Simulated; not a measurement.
# Formation energy and levels of the substitutional impurity Au_Li in BaLiF3 (Pm-3m)

Charge states of Au_Li in BaLiF3 (Pm-3m), set against the band edges. Model: a cell of 80 host atoms with 1 Li taken out and 1 Au put in.

Main program and level: unnamed code; place-levels on PBEsol runs: charge-transition levels and formation energies with image-charge correction and potential alignment at the atomic sites.

This is a report of a sequence of runs, with most program output left out.

In doubt: warnings of the run leave room for a lower electronic state (in some of the runs), so energies may not be the lowest and differences between runs may mislead.

## Step 1: The structure

The cell holds 80 atoms: 16 Ba, 15 Li, 48 F and 1 Au. Its edges and angles: a = 11.197 Å, b = 11.197 Å, c = 11.197 Å, α = 60.0°, β = 60.0°, γ = 60.0°. It derives from BaLiF3 (space group Pm-3m). Nearest the centre at fractional (0.125, 0.625, 0.625): Au33 at 0.00 Å, F38 at 1.98 Å, F36 at 1.98 Å, F40 at 1.98 Å, F37 at 1.98 Å, F39 at 1.98 Å, F35 at 1.98 Å, Ba21 at 3.43 Å.

Structure file:

The host's dielectric constants go in as inputs: 2.69 for the electrons alone, 15.66 with the ions, from a response run on this crystal (DFPT, PBEsol) at that run's own cell.

The cell's shortest repeat is 11.2 Å.

## Step 2: What was run first

A transition level is the Fermi level at which two charge states cost the same, so each charge needs its own total energy, at its own relaxed structure.

Each atom starts 0.05 Å or so off its site in a random direction: a symmetric start keeps its symmetry, and would miss off-centre moves and Jahn–Teller distortions. Forces are taken at one point at (¼, ¼, ¼). The cell holds 1 electron more than the neutral one, with a uniform background that keeps it neutral on the whole. The electron count is odd, so at least one spin is unpaired; this run locks the moment at 1 μB.

The sampling was tested on the host first: at the k-points planned (1x1x1 shifted 0.25 0.25 0.25) its energy lies 0.005 eV an atom from the dense-mesh value, under the bound of 0.02 eV set for this test; that bounds the host's error, not the defect's.

One of the inputs; charge, spin and start change from state to state.

File qm1_M1.relax/input.yaml:

```yaml
crystal:
  lattice:
    - [0.0, 3.95861044, 3.95861044]
    - [3.95861044, 0.0, 3.95861044]
    - [3.95861044, 3.95861044, 0.0]
  atoms:
    - { symbol: Ba, position: [0.0, 0.0, 0.0] }
    - { symbol: Ba, position: [0.5, 0.5, 0.5] }
    - { symbol: Li, position: [0.25, 0.25, 0.25] }
    - { symbol: Li, position: [0.75, 0.75, 0.75] }
    - { symbol: F, position: [0.0, 0.5, 0.5] }
    - { symbol: F, position: [0.5, 0.0, 0.0] }
    - { symbol: F, position: [0.0, 0.0, 0.5] }
    - { symbol: F, position: [0.5, 0.5, 0.0] }
    - { symbol: F, position: [0.0, 0.5, 0.0] }
    - { symbol: F, position: [0.5, 0.0, 0.5] }
  supercell: [2, 2, 2]
  defects: [{ substitution: { at: 32, symbol: Au } }]
total_charge: -1
basis:
  ecutwfc: 420
  xc_grid: 2
hamiltonian:
  xc: pbesol
kpoints:
  mp_grid: { grid: [1, 1, 1], shift: [0.25, 0.25, 0.25] }
magnetization:
  spin_polarized: true
  initial_magnetization: 1
  spin_locking: { lock_magnetization: hard }
scf:
  occupations: { method: fixed }
  max_iter: 80
output:
  forces: true
  charged_corrections: { epsilon: 2.69, static_epsilon: 15.66 }
relax:
  f_tol: 0.02
  max_steps: 80
  random_displacement: { amplitude: 0.05, seed: 8269 }
checkpoint:
  write: "../qm1_M1.relax.run"
  compress: false
  write_wavefunctions: true
  write_every: 100000
```

On the command line:

```bash
$ dft run input.yaml --threads 4 --pin off --max-ram 7536MiB --backend cpu --events-out ev --progress --plain --runs-dir out
```

Defect states can disperse in a cell of this size, so the energy is taken again at a 2×2×2 shifted mesh, on the relaxed structure.

The run of this state that the levels use, under PBEsol:

File qm1_M1.point/input.yaml:

```yaml
crystal:
  checkpoint: "../qm1_M1.relax.run"
  host: checkpoint
total_charge: -1
basis:
  ecutwfc: 420
  xc_grid: 2
hamiltonian:
  xc: pbesol
kpoints:
  mp_grid: { grid: [2, 2, 2], shift: [0.5, 0.5, 0.5] }
magnetization:
  spin_polarized: true
  initial_magnetization: 1
  spin_locking: { lock_magnetization: hard }
scf:
  occupations: { method: fermi_dirac, width: 0.01 }
  max_iter: 80
output:
  forces: true
  eigenvalues: true
  charged_corrections:
    epsilon: 2.69
    static_epsilon: 15.66
    defect_position: [0.125, 0.625, 0.625]
  eigenstates: { localisation: true }
  populations: true
  efg: {}
  band_densities: [{ bands: [v1, v1] }, { bands: [c1, c1] }]
  write_density: true
  write_potential: true
  volumetric_format: npy
checkpoint:
  read: "../qm1_M1.relax.run"
  write: "../qm1_M1.point.run"
  compress: false
  write_wavefunctions: false
  write_every: 100000
```

Relaxations under PBEsol at one point at (¼, ¼, ¼); times on 4 threads of Arm Neoverse V1, shared host:

```csv
charge,moment (μB),occupations,outcome,steps,largest displacement against the far atoms (Å),time
−1,1,fixed,converged,20,0.82,13 min
0,0,fixed,converged,12,0.88,3.6 min
+1,1,fixed,converged,8,0.34,9.1 min
```

Single points under PBEsol at a 2×2×2 shifted mesh; times on 4 threads of Arm Neoverse V1, shared host:

```csv
charge,moment (μB),occupations,outcome,time
−1,1,fermi-dirac,converged,7.7 min
0,0,fermi-dirac,converged,2.4 min
+1,1,fermi-dirac,converged,4.6 min
```

Distances (Å) from Au33 to the nearest atoms after relaxation with PBEsol:

```csv
charge,moment (μB),1.,2.,3.,4.,5.,6.
−1,1,F 2.29,F 2.30,F 2.30,F 2.72,F 2.72,F 2.73
0,0,F 1.99,F 1.99,F 2.45,F 2.45,F 2.76,F 2.80
+1,1,F 2.10,F 2.10,F 2.10,F 2.10,F 2.31,F 2.32
```

## Step 3: Placing the levels, PBEsol

A charged cell interacts with its images and the background, and its potential has another zero than the host's. place-levels removes the first by a point-charge model, screened by the static dielectric constant since the ions have relaxed around the charge, and the second by comparing potentials at atoms far from the defect.

The host is a run of the defect-free crystal in the same cutoffs, grids and k-points, so that basis and sampling errors cancel in part in the differences. Its band edges come from a run of the primitive cell that searches the zone for them. Chemical potentials are energies per atom of Li (bcc) and Au (fcc), run with the same functional and cutoff.

File levels.point.yaml:

```yaml
host:
  run: host.point.run
  levels_from: { run: edges.point.run }
states: [qm1_M1.point.run, q0.point.run, qp1_M1.point.run]
geometry_from:
  qm1_M1.point.run: qm1_M1.relax.run
  q0.point.run: q0.relax.run
  qp1_M1.point.run: qp1_M1.relax.run
chemical_potentials:
  Li:
    energy: -202.99658
    dataset: "<sha256 of the dataset>"
  Au:
    energy: -13007.099302
    dataset: "<sha256 of the dataset>"
epsilon: 2.69
static_epsilon: 15.66
vertical:
  - { from: qm1_M1.point.run, to: qm1_M1.point_neutral.run }
  - { from: qp1_M1.point.run, to: qp1_M1.point_neutral.run }
```

On the command line:

```bash
$ dft place-levels levels.point.yaml -- --threads 4 --pin off --max-ram 7536MiB
```

The job ended after 0.44 s (4 threads of Arm Neoverse V1, shared host).

Levels between the charges placed, in eV above the valence top:

```csv
,gap (eV),(+1/0),(0/−1)
PBEsol,6.62,2.31,5.39
```

Corrections by state:

```csv
charge,moment (μB),image terms and alignment (eV),band filling (eV),ε used,"over the lowest of its charge, as the program ranks them, band filling apart (eV)"
+1,1.0,0.476,-,15.66,0.000
0,0.0,0.000,-,-,0.000
−1,1.0,-0.133,-,15.66,0.000
```

The charged structures listed were also run neutral, and place-levels reads from each pair, by the potential or the spins, how wide the charge is by which they differ; that can be the carrier of either run.

```csv
charge,rms radius (Å),spread where it is widest against the cell (Å),wide from (Å),reading
+1,1.4,0.80,1.58,narrow
−1,1.9,1.11,1.58,narrow
```

The neutral runs of these pairs need not share the spin of the lowest neutral state, and very wide values only mean spread over the cell.

From the program's caveats on the states, each cut to its opening words:

- charge +1 (1 μB): its alignment with the host at atomic sites is doubtful: the mean over the far sites moves by +0.0924 eV from their farther parts to their nearer, more than [...]
- charge 0: its alignment with the host at atomic sites is doubtful: the mean over the far sites moves by +0.0809 eV from their farther parts to their nearer, more than [...]
- charge 0: its displacements don't fall off away from the defect: farther atoms stand 0.037 Å off the host's places
- charge −1 (1 μB): its alignment with the host at atomic sites is doubtful: the mean over the far sites moves by +0.0616 eV from their farther parts to their nearer, more than [...]

Chemical potentials of the elements' reference phases, run alike. Formation energy by charge state (elemental references; gap 6.62 eV):

```csv
charge,at valence top (eV),at conduction bottom (eV),correction included (eV)
+1,5.46,12.08,0.48
0,7.77,7.77,0.00
−1,13.16,6.54,-0.13
```

| Fermi level (eV) | lowest formation energy (eV) |
| --- | --- |
| 0.00 | 5.46 |
| 0.60 | 6.06 |
| 1.20 | 6.66 |
| 1.80 | 7.26 |
| 2.40 | 7.77 |
| 3.01 | 7.77 |
| 3.61 | 7.77 |
| 4.21 | 7.77 |
| 4.81 | 7.77 |
| 5.41 | 7.74 |
| 6.02 | 7.14 |
| 6.62 | 6.54 |

## Step 4: Effect of the sampling

The relaxations' own energies give the levels at their sampling, for comparison.

File levels.relax_mesh.yaml:

```yaml
host:
  run: host.relax.run
  levels_from: { run: edges.relax.run }
states: [qm1_M1.relax.run, q0.relax.run, qp1_M1.relax.run]
chemical_potentials:
  Li:
    energy: -202.99658
    dataset: "<sha256 of the dataset>"
  Au:
    energy: -13007.099302
    dataset: "<sha256 of the dataset>"
```

On the command line:

```bash
$ dft place-levels levels.relax_mesh.yaml -- --threads 4 --pin off --max-ram 7536MiB
```

The job ended after 0.16 s (4 threads).

Levels between neighbouring charges, in eV above the valence top:

```csv
,gap (eV),(+1/0),(0/−1)
"one point at (¼, ¼, ¼)",6.62,2.29,5.35
a 2×2×2 shifted mesh,6.62,2.31,5.39
```

Going from one point at (¼, ¼, ¼) to a 2×2×2 shifted mesh moves the levels that carry no band-filling term by up to 0.04 eV and formation energies against the elements by up to 0.07 eV.

## Step 5: A changed set-up

In this try the input is made faulty on purpose, to show what that does.

Another version of the file is tried.

levels.try0.yaml is levels.point.yaml with these lines changed:

```diff
-states: [qm1_M1.point.run, q0.point.run, qp1_M1.point.run]
+states: [qm1_M1.relax.run, q0.point.run, qp1_M1.point.run]
-  qm1_M1.point.run: qm1_M1.relax.run
```

On the command line:

```bash
$ dft place-levels levels.try0.yaml -- --threads 4 --pin off --max-ram 7536MiB
```

Wall time 0.34 s (4 threads of Arm Neoverse V1, shared host).

The change: a state from another k-mesh.

The command refused this file.

## Step 6: What came out

| Quantity | Value |
| --- | --- |
| gap of the host | 6.62 eV (PBEsol) |
| level (plus 1/0) | 2.31 eV above the valence top |
| level (0/minus 1) | 5.39 eV above the valence top |
| lowest of the charges placed, just above the valence top (0.02 eV) | +1 |
| lowest of the charges placed, just below the conduction bottom (0.02 eV) | −1 |
| lowest formation energy at mid-gap of the charges run, elemental references | 7.77 eV |

What this shows: Of the charges placed (−1, 0 and +1), the lowest changes at 2.31 eV (+1/0) and 5.39 eV (0/−1) above the valence top, in a gap of 6.62 eV. Charges above +1 and below −1 were not placed, so these runs say nothing of levels that involve them. States placed: +1 at 1 μB; 0 at 0 μB; −1 at 1 μB. Other spin states or structures, where not listed, weren't placed. At charge −1 and 0 the atom put in ends up to 0.9 Å from its starting place, so the name tells the start alone and the levels can join different sites. Au is taken at its element; compounds, which aren't counted here, bound the chemical potentials and would shift these formation energies. Going from one point at (¼, ¼, ¼) to a 2×2×2 shifted mesh moves the levels that carry no band-filling term by up to 0.04 eV and formation energies against the elements by up to 0.07 eV. The program doubts the alignment of potentials for at least one state, a sign that the cell is small. What this leaves open: PBEsol makes the gap too small and tends to spread out bound carriers; where a gas molecule sets a chemical potential or the host's formation energy, its binding is uncorrected; spin–orbit coupling, which can matter with heavy atoms, is left out.

[Logs are printed without paths, hosts, clocks, repeated set-up lines and the standing remarks that a program may print on its own settings, such as how far it seeks lower states.]

[Hosts, paths, dates, database ids (printed as entryN), source tags and the programs' standing remarks are cut or masked in the printed files.]

[Where a table of states has a column of steps, it counts the stored structures, which are thinned; the runs took as many ionic steps or more.]

[A defect's name tells the site on which it was built; relaxed atoms can leave that site.]

[For some hosts the program warned that the k-mesh of the response run may be too coarse for force constants and the static dielectric constant; such warnings are not shown here.]
